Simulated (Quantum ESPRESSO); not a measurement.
# Angle-resolved view of bilayer T-TiS2, part 10 of 10

Aim: the bands that angle-resolved photoemission would see on bilayer T-TiS2, and the vacuum level.

Quantum ESPRESSO 7.5; DFT, PBE, plane waves, ultrasoft GBRV pseudopotentials, scalar-relativistic.

So far. Step 8 (Projected DOS and spectra): The DOS rests on a finite mesh, so a small value at the Fermi level is uncertain. At the Fermi level the DOS is 0.85 states/eV a cell, and on the broadened curves Ti 3d holds 68 % of the total there. Step 10 (Other settings: self-consistent run: mixing_beta = 0.7 …): Against step 6 (now other mixing), the free energy stays within 0.05 meV an atom. The two runs end at the same energy.

### Step 12. Projected DOS and spectra: mixing_beta = 0.7 and mixing_mode = "local-TF"

Level of this step: DFT, PBE, plane waves, ultrasoft GBRV pseudopotentials, scalar-relativistic; changed: mixing_beta = 0.7, mixing_mode = "local-TF" (Quantum ESPRESSO).

projwfc.x splits the states by atom and shell, which the spectra need, since each shell has its own cross section.

Input file projwfc.in:

```
&projwfc
  prefix = 'pes'
  outdir = './tmp'
  filpdos = 'pes'
  ngauss = 0
  degauss = 0.00882
  DeltaE = 0.05
  Emin = -29.01
  Emax = 12.99
/
```

Launch:

```
OMP_NUM_THREADS=1 mpirun -n 4 projwfc.x -in projwfc.in > projwfc.out
```

The program printed:

```text
[banner, memory and clock lines left out]
Program PROJWFC v.7.5 starts

          URL

     ./tmp/pes.save/

     IMPORTANT: XC functional enforced from input :
     Exchange-correlation= PBE
                           (   1   4   3   4   0   0   0)
     Any further DFT definition will be discarded
     Please, verify this is what you really want

     Check: negative core charge=   -0.000002

     negative rho (up, down):  5.634E-03 0.000E+00

     Gaussian broadening (read from input): ngauss,degauss=   0    0.008820

     Calling projwave ....
     one sub-group per band group will be used

     linear algebra parallelized on   4 procs

  Problem Sizes
  natomwfc =           36
  nx       =           18
  nbnd     =           32
  nkstot   =           19
  npwx     =         1690
  nkb      =          108

     Atomic states used for projection
     (read from pseudopotential files):

     state #   1: atom   1 (S  ), wfc  1 (l=0 m= 1)
     state #   2: atom   1 (S  ), wfc  2 (l=1 m= 1)
     state #   3: atom   1 (S  ), wfc  2 (l=1 m= 2)
     state #   4: atom   1 (S  ), wfc  2 (l=1 m= 3)
     state #   5: atom   2 (Ti ), wfc  1 (l=0 m= 1)
     state #   6: atom   2 (Ti ), wfc  2 (l=1 m= 1)
     state #   7: atom   2 (Ti ), wfc  2 (l=1 m= 2)
     state #   8: atom   2 (Ti ), wfc  2 (l=1 m= 3)
     state #   9: atom   2 (Ti ), wfc  3 (l=0 m= 1)
     state #  10: atom   2 (Ti ), wfc  4 (l=2 m= 1)
     state #  11: atom   2 (Ti ), wfc  4 (l=2 m= 2)
     state #  12: atom   2 (Ti ), wfc  4 (l=2 m= 3)
     state #  13: atom   2 (Ti ), wfc  4 (l=2 m= 4)
     state #  14: atom   2 (Ti ), wfc  4 (l=2 m= 5)
     state #  15: atom   3 (S  ), wfc  1 (l=0 m= 1)
     state #  16: atom   3 (S  ), wfc  2 (l=1 m= 1)
     state #  17: atom   3 (S  ), wfc  2 (l=1 m= 2)
     state #  18: atom   3 (S  ), wfc  2 (l=1 m= 3)
     state #  19: atom   4 (S  ), wfc  1 (l=0 m= 1)
     state #  20: atom   4 (S  ), wfc  2 (l=1 m= 1)
     state #  21: atom   4 (S  ), wfc  2 (l=1 m= 2)
     state #  22: atom   4 (S  ), wfc  2 (l=1 m= 3)
     state #  23: atom   5 (Ti ), wfc  1 (l=0 m= 1)
     state #  24: atom   5 (Ti ), wfc  2 (l=1 m= 1)
     state #  25: atom   5 (Ti ), wfc  2 (l=1 m= 2)
     state #  26: atom   5 (Ti ), wfc  2 (l=1 m= 3)
     state #  27: atom   5 (Ti ), wfc  3 (l=0 m= 1)
     state #  28: atom   5 (Ti ), wfc  4 (l=2 m= 1)
     state #  29: atom   5 (Ti ), wfc  4 (l=2 m= 2)
     state #  30: atom   5 (Ti ), wfc  4 (l=2 m= 3)
     state #  31: atom   5 (Ti ), wfc  4 (l=2 m= 4)
     state #  32: atom   5 (Ti ), wfc  4 (l=2 m= 5)
     state #  33: atom   6 (S  ), wfc  1 (l=0 m= 1)
     state #  34: atom   6 (S  ), wfc  2 (l=1 m= 1)
     state #  35: atom   6 (S  ), wfc  2 (l=1 m= 2)
     state #  36: atom   6 (S  ), wfc  2 (l=1 m= 3)

 k =   0.0000000000  0.0000000000  0.0000000000
==== e(   1) =   -56.54737 eV ====
     psi = 0.489*[#   5]+0.489*[#  23]+0.004*[#   2]+0.004*[#  34]+0.003*[#  16]
          +0.003*[#  20]+0.002*[#   9]+0.002*[#  27]+0.001*[#  15]+0.001*[#  19]

    |psi|^2 = 1.000
==== e(   2) =   -56.54737 eV ====
     psi = 0.488*[#   5]+0.488*[#  23]+0.005*[#  16]+0.005*[#  20]+0.004*[#   2]
          +0.004*[#  34]+0.002*[#   9]+0.002*[#  27]
    |psi|^2 = 1.000
==== e(   3) =   -32.78517 eV ====
     psi = 0.494*[#   6]+0.494*[#  24]+0.002*[#  15]+0.002*[#  19]+0.002*[#   1]
          +0.002*[#  33]
    |psi|^2 = 0.999
==== e(   4) =   -32.78508 eV ====
     psi = 0.494*[#   6]+0.494*[#  24]+0.002*[#   1]+0.002*[#  15]+0.002*[#  19]
          +0.002*[#  33]
    |psi|^2 = 0.999
==== e(   5) =   -32.72948 eV ====
     psi = 0.249*[#   7]+0.249*[#   8]+0.249*[#  25]+0.249*[#  26]
    |psi|^2 = 0.999
==== e(   6) =   -32.72948 eV ====
     psi = 0.249*[#   7]+0.249*[#   8]+0.249*[#  25]+0.249*[#  26]
    |psi|^2 = 0.999
==== e(   7) =   -32.72948 eV ====
     psi = 0.249*[#   7]+0.249*[#   8]+0.249*[#  25]+0.249*[#  26]
    |psi|^2 = 0.999
==== e(   8) =   -32.72948 eV ====
     psi = 0.249*[#   7]+0.249*[#   8]+0.249*[#  25]+0.249*[#  26]
    |psi|^2 = 0.999
==== e(   9) =   -12.81128 eV ====
     psi = 0.226*[#  15]+0.226*[#  19]+0.167*[#   9]+0.167*[#  27]+0.100*[#   1]
          +0.100*[#  33]+0.004*[#   5]+0.004*[#  23]+0.003*[#   2]+0.003*[#  34]

    |psi|^2 = 1.000
==== e(  10) =   -12.57218 eV ====
     psi = 0.179*[#   1]+0.179*[#  33]+0.167*[#   9]+0.167*[#  27]+0.138*[#  15]
          +0.138*[#  19]+0.008*[#  16]+0.008*[#  20]+0.005*[#   5]+0.005*[#  23]
          +0.003*[#   2]+0.003*[#  34]
    |psi|^2 = 1.000
==== e(  11) =   -11.61225 eV ====
     psi = 0.305*[#   1]+0.305*[#  33]+0.178*[#  15]+0.178*[#  19]+0.007*[#  16]
          +0.007*[#  20]+0.004*[#   9]+0.004*[#  27]+0.004*[#   6]+0.004*[#  24]

    |psi|^2 = 0.997
==== e(  12) =   -11.31307 eV ====
     psi = 0.263*[#  15]+0.263*[#  19]+0.228*[#   1]+0.228*[#  33]+0.005*[#   6]
          +0.005*[#  24]+0.001*[#  16]+0.001*[#  20]
    |psi|^2 = 0.996
==== e(  13) =    -4.18717 eV ====
     psi = 0.256*[#  16]+0.256*[#  20]+0.118*[#   2]+0.118*[#  34]+0.064*[#  10]
          +0.064*[#  28]+0.023*[#   9]+0.023*[#  27]+0.023*[#   1]+0.023*[#  33]
          +0.007*[#  15]+0.007*[#  19]+0.005*[#   5]+0.005*[#  23]
    |psi|^2 = 0.991
==== e(  14) =    -3.35527 eV ====
     psi = 0.220*[#   2]+0.220*[#  34]+0.103*[#  16]+0.103*[#  20]+0.092*[#  10]
          +0.092*[#  28]+0.031*[#  15]+0.031*[#  19]+0.022*[#   9]+0.022*[#  27]
          +0.017*[#   1]+0.017*[#  33]+0.005*[#   5]+0.005*[#  23]
    |psi|^2 = 0.983
==== e(  15) =    -1.66991 eV ====
     psi = 0.086*[#  13]+0.086*[#  14]+0.086*[#  31]+0.086*[#  32]+0.069*[#  17]
          +0.069*[#  18]+0.069*[#  21]+0.069*[#  22]+0.058*[#   3]+0.058*[#   4]
          +0.058*[#  35]+0.058*[#  36]+0.033*[#  11]+0.033*[#  12]+0.033*[#  29]
          +0.033*[#  30]
    |psi|^2 = 0.983
==== e(  16) =    -1.66991 eV ====
     psi = 0.086*[#  13]+0.086*[#  14]+0.086*[#  31]+0.086*[#  32]+0.069*[#  17]
          +0.069*[#  18]+0.069*[#  21]+0.069*[#  22]+0.058*[#   3]+0.058*[#   4]
          +0.058*[#  35]+0.058*[#  36]+0.033*[#  11]+0.033*[#  12]+0.033*[#  29]
          +0.033*[#  30]
    |psi|^2 = 0.983
[...]
psi = 0.087*[#  13]+0.087*[#  14]+0.087*[#  31]+0.087*[#  32]+0.065*[#  17]
          +0.065*[#  18]+0.065*[#  21]+0.065*[#  22]+0.060*[#   3]+0.060*[#   4]
          +0.060*[#  35]+0.060*[#  36]+0.034*[#  11]+0.034*[#  12]+0.034*[#  29]
          +0.034*[#  30]
[...]
psi = 0.087*[#  13]+0.087*[#  14]+0.087*[#  31]+0.087*[#  32]+0.065*[#  17]
          +0.065*[#  18]+0.065*[#  21]+0.065*[#  22]+0.060*[#   3]+0.060*[#   4]
          +0.060*[#  35]+0.060*[#  36]+0.034*[#  11]+0.034*[#  12]+0.034*[#  29]
          +0.034*[#  30]
[...]
+0.019*[#  32]
[...]
+0.022*[#  32]
[...]
+0.002*[#  33]+0.002*[#  15]+0.002*[#  19]
[...]
+0.002*[#  33]+0.001*[#   2]+0.001*[#  34]
[...]
+0.013*[#  31]+0.013*[#  32]
[...]
+0.003*[#  27]+0.001*[#   1]+0.001*[#  33]
[...]
+0.002*[#   2]+0.002*[#  34]+0.001*[#  10]+0.001*[#  28]
[...]
+0.001*[#   2]+0.001*[#  34]
[...]
k =   0.0000000000  0.1924500897  0.0000000000
[...]
psi = 0.249*[#   7]+0.249*[#   8]+0.249*[#  25]+0.249*[#  26]
[...]
psi = 0.249*[#   7]+0.249*[#   8]+0.249*[#  25]+0.249*[#  26]
[...]
+0.003*[#  21]+0.003*[#  22]+0.003*[#   2]+0.003*[#  34]
[...]
+0.001*[#  17]+0.001*[#  18]+0.001*[#  21]+0.001*[#  22]
[...]
+0.002*[#  31]+0.002*[#  32]
[...]
+0.002*[#   9]+0.002*[#  27]+0.002*[#  33]
[...]
+0.002*[#  34]+0.001*[#   5]+0.001*[#  23]
[...]
+0.003*[#  19]+0.002*[#   6]+0.002*[#  24]
[...]
+0.003*[#  33]+0.002*[#  15]+0.002*[#  19]
[...]
+0.008*[#  21]+0.008*[#  22]+0.002*[#  15]+0.002*[#  19]
[...]
k =   0.0000000000  0.2886751346  0.0000000000
[...]
+0.001*[#  21]+0.001*[#  22]+0.001*[#  35]+0.001*[#  36]
[...]
+0.001*[#  21]+0.001*[#  22]+0.001*[#  35]+0.001*[#  36]
[...]
+0.001*[#  20]+0.001*[#  34]
[...]
+0.001*[#  27]+0.001*[#  34]
[...]
psi = 0.249*[#   7]+0.249*[#   8]+0.249*[#  25]+0.249*[#  26]
[...]
psi = 0.249*[#   7]+0.249*[#   8]+0.249*[#  25]+0.249*[#  26]
[...]
+0.001*[#  25]+0.001*[#  26]
[...]
+0.001*[#   7]+0.001*[#   8]+0.001*[#  25]+0.001*[#  26]
[...]
+0.001*[#  17]+0.001*[#  18]+0.001*[#  21]+0.001*[#  22]
[...]
+0.010*[#   9]+0.010*[#  27]+0.007*[#   1]+0.007*[#  33]
[...]
k =   0.0000000000  0.3849001795  0.0000000000
[...]
+0.001*[#  19]+0.001*[#  33]
[...]
psi = 0.248*[#   7]+0.248*[#   8]+0.248*[#  25]+0.248*[#  26]
[...]
psi = 0.248*[#   7]+0.248*[#   8]+0.248*[#  25]+0.248*[#  26]
[...]
+0.002*[#  31]+0.002*[#  32]
[...]
+0.001*[#   2]+0.001*[#  34]
[...]
+0.001*[#  23]+0.001*[#  24]
[...]
k =   0.0000000000  0.4811252243  0.0000000000
[...]
psi = 0.248*[#   7]+0.248*[#   8]+0.248*[#  25]+0.248*[#  26]
[...]
psi = 0.248*[#   7]+0.248*[#   8]+0.248*[#  25]+0.248*[#  26]
[...]
k =   0.0000000000 -0.5773502692  0.0000000000
[...]
psi = 0.248*[#   7]+0.248*[#   8]+0.248*[#  25]+0.248*[#  26]
[...]
psi = 0.248*[#   7]+0.248*[#   8]+0.248*[#  25]+0.248*[#  26]
[...]
k =   0.0833333333  0.1443375674  0.0000000000
[...]
psi = 0.248*[#   7]+0.248*[#   8]+0.248*[#  25]+0.248*[#  26]
[...]
psi = 0.248*[#   7]+0.248*[#   8]+0.248*[#  25]+0.248*[#  26]
[...]
psi = 0.249*[#   7]+0.249*[#   8]+0.249*[#  25]+0.249*[#  26]
[...]
psi = 0.249*[#   7]+0.249*[#   8]+0.249*[#  25]+0.249*[#  26]
[...]
k =   0.0833333333  0.2405626123  0.0000000000
[...]
psi = 0.088*[#  17]+0.088*[#  18]+0.
[... cut ...]
[...]
+0.007*[#  19]+0.002*[#   9]+0.002*[#  27]
[...]
+0.001*[#  10]+0.001*[#  28]
[...]
+0.002*[#  24]+0.001*[#   9]+0.001*[#  27]
[...]
+0.001*[#  31]+0.001*[#  32]
[...]
+0.001*[#   8]+0.001*[#  25]+0.001*[#  26]
[...]
+0.002*[#  33]+0.001*[#   9]+0.001*[#  27]
[...]
+0.001*[#  35]+0.001*[#  36]
[...]
+0.001*[#  10]+0.001*[#  16]+0.001*[#  20]+0.001*[#  28]
[...]
+0.002*[#   2]+0.002*[#  34]+0.001*[#   9]+0.001*[#  27]
[...]
k =   0.1666666667  0.2886751349  0.0000000000
[...]
+0.001*[#  21]+0.001*[#  22]+0.001*[#  35]+0.001*[#  36]
[...]
+0.001*[#  21]+0.001*[#  22]+0.001*[#  35]+0.001*[#  36]
[...]
+0.020*[#  26]
[...]
+0.021*[#  26]
[...]
+0.040*[#  24]
[...]
+0.041*[#  24]
[...]
+0.001*[#  25]+0.001*[#  26]
[...]
+0.002*[#   7]+0.002*[#   8]+0.002*[#  25]+0.002*[#  26]
[...]
+0.001*[#  22]
[...]
+0.001*[#  17]+0.001*[#  18]+0.001*[#  21]+0.001*[#  22]
[...]
+0.002*[#  34]
[...]
+0.001*[#  33]+0.001*[#   9]+0.001*[#  27]
[...]
+0.004*[#   1]+0.004*[#  33]+0.003*[#  15]+0.003*[#  19]
[...]
+0.002*[#  34]+0.002*[#  16]+0.002*[#  20]
[...]
+0.001*[#  33]
[...]
+0.002*[#  10]+0.002*[#  28]
    |psi|^2 = 0.980
==== e(  23) =    -0.25903 eV ====
     psi = 0.158*[#   2]+0.158*[#  34]+0.119*[#  16]+0.119*[#  20]+0.052*[#   3]
[...]
+0.002*[#  10]+0.002*[#  28]
    |psi|^2 = 0.990
==== e(  24) =    -0.02273 eV ====
     psi = 0.147*[#  16]+0.147*[#  20]+0.124*[#   2]+0.124*[#  34]+0.048*[#   3]
[...]
+0.002*[#  12]+0.002*[#  29]+0.002*[#  30]
    |psi|^2 = 0.990
==== e(  25) =     1.78531 eV ====
     psi = 0.186*[#  10]+0.186*[#  28]+0.091*[#  13]+0.091*[#  14]+0.091*[#  31]
[...]
+0.002*[#  27]+0.001*[#   1]+0.001*[#  33]
    |psi|^2 = 0.953
==== e(  26) =     1.88886 eV ====
     psi = 0.141*[#  10]+0.141*[#  28]+0.092*[#  13]+0.092*[#  14]+0.092*[#  31]
[...]
+0.002*[#  21]+0.002*[#  22]
    |psi|^2 = 0.960
==== e(  27) =     2.30586 eV ====
     psi = 0.132*[#  13]+0.132*[#  14]+0.132*[#  31]+0.132*[#  32]+0.034*[#   3]
[...]
+0.002*[#  15]+0.002*[#  19]
    |psi|^2 = 0.956
==== e(  28) =     2.46643 eV ====
     psi = 0.109*[#  13]+0.109*[#  14]+0.109*[#  31]+0.109*[#  32]+0.051*[#  11]
          +0.051*[#  12]+0.051*[#  29]+0.051*[#  30]+0.035*[#   3]+0.035*[#   4]
          +0.035*[#  35]+0.035*[#  36]+0.029*[#  17]+0.029*[#  18]+0.029*[#  21]
          +0.029*[#  22]+0.017*[#  16]+0.017*[#  20]+0.012*[#   2]+0.012*[#  34]
          +0.001*[#   9]+0.001*[#  10]+0.001*[#  27]+0.001*[#  28]
    |psi|^2 = 0.963
==== e(  29) =     2.90924 eV ====
     psi = 0.213*[#  10]+0.213*[#  28]+0.079*[#  13]+0.079*[#  14]+0.079*[#  31]
          +0.079*[#  32]+0.027*[#  11]+0.027*[#  12]+0.027*[#  29]+0.027*[#  30]
          +0.013*[#   2]+0.013*[#  34]+0.012*[#  17]+0.012*[#  18]+0.012*[#  21]
          +0.012*[#  22]+0.010*[#   3]+0.010*[#   4]+0.010*[#  35]+0.010*[#  36]
          +0.008*[#  16]+0.008*[#  20]+0.003*[#   9]+0.003*[#  27]+0.001*[#  15]
          +0.001*[#  19]
    |psi|^2 = 0.987
==== e(  30) =     3.06516 eV ====
     psi = 0.221*[#  10]+0.221*[#  28]+0.077*[#  13]+0.077*[#  14]+0.077*[#  31]
          +0.077*[#  32]+0.021*[#   3]+0.021*[#   4]+0.021*[#  35]+0.021*[#  36]
          +0.02
```

The job ended after 1.9 s (4 MPI ranks of Intel Xeon Platinum 8259CL at 2.50GHz (Skylake/Cascade Lake), shared host).

Numbers from this step:

| Item | Value |
| --- | --- |
| DOS at the Fermi level | 0.849 states/eV/cell |

The two runs compared:

```tsv
quantity	this run	base run	difference
DOS at the Fermi level (states/eV/cell)	0.849	0.8486	4.0e-4
```

### Step 13. Results

| Item | Value |
| --- | --- |
| work function | 5.81 eV |

In words: The Fermi level of bilayer T-TiS2 lies 5.81 eV below the vacuum. At 21.2 eV the valence spectrum has its highest listed peaks within 10.5 eV at 1.5 eV (S 3p), 2.7 eV (S 3p) and 4.1 eV (S 3p). At 1486.7 eV the valence spectrum has its highest listed peaks within 13 eV at 1.5 eV (S 3p), 2.7 eV (S 3p), 4.1 eV (S 3p) and 12.1 eV (S 3s). The shell named is the one with most of the intensity, cross sections included, not always the one with most states there. In the main run, from 1486.7 eV towards hard X-rays the S 3s share grows by 28 points, as its cross section falls more slowly with photon energy than those of the shells it gains on. The run has no spin polarisation and ends without a clear gap; a semilocal functional can close a small gap by letting bands overlap. Small or evenly spaced maxima in the DOS and spectra can be ripples of the k-mesh.

[Logs are printed without paths, hosts, clocks, repeated set-up lines and the standing remarks that a program may print on its own settings, such as how far it seeks lower states.]

[Hosts, paths, dates, database ids (printed as entryN), source tags and the programs' standing remarks are cut or masked in the printed files.]

[Maps of the electrostatic potential energy from the unnamed code leave out the sawtooth potential of an applied field or a dipole correction, so their vacuum need not be flat; work functions include it.]
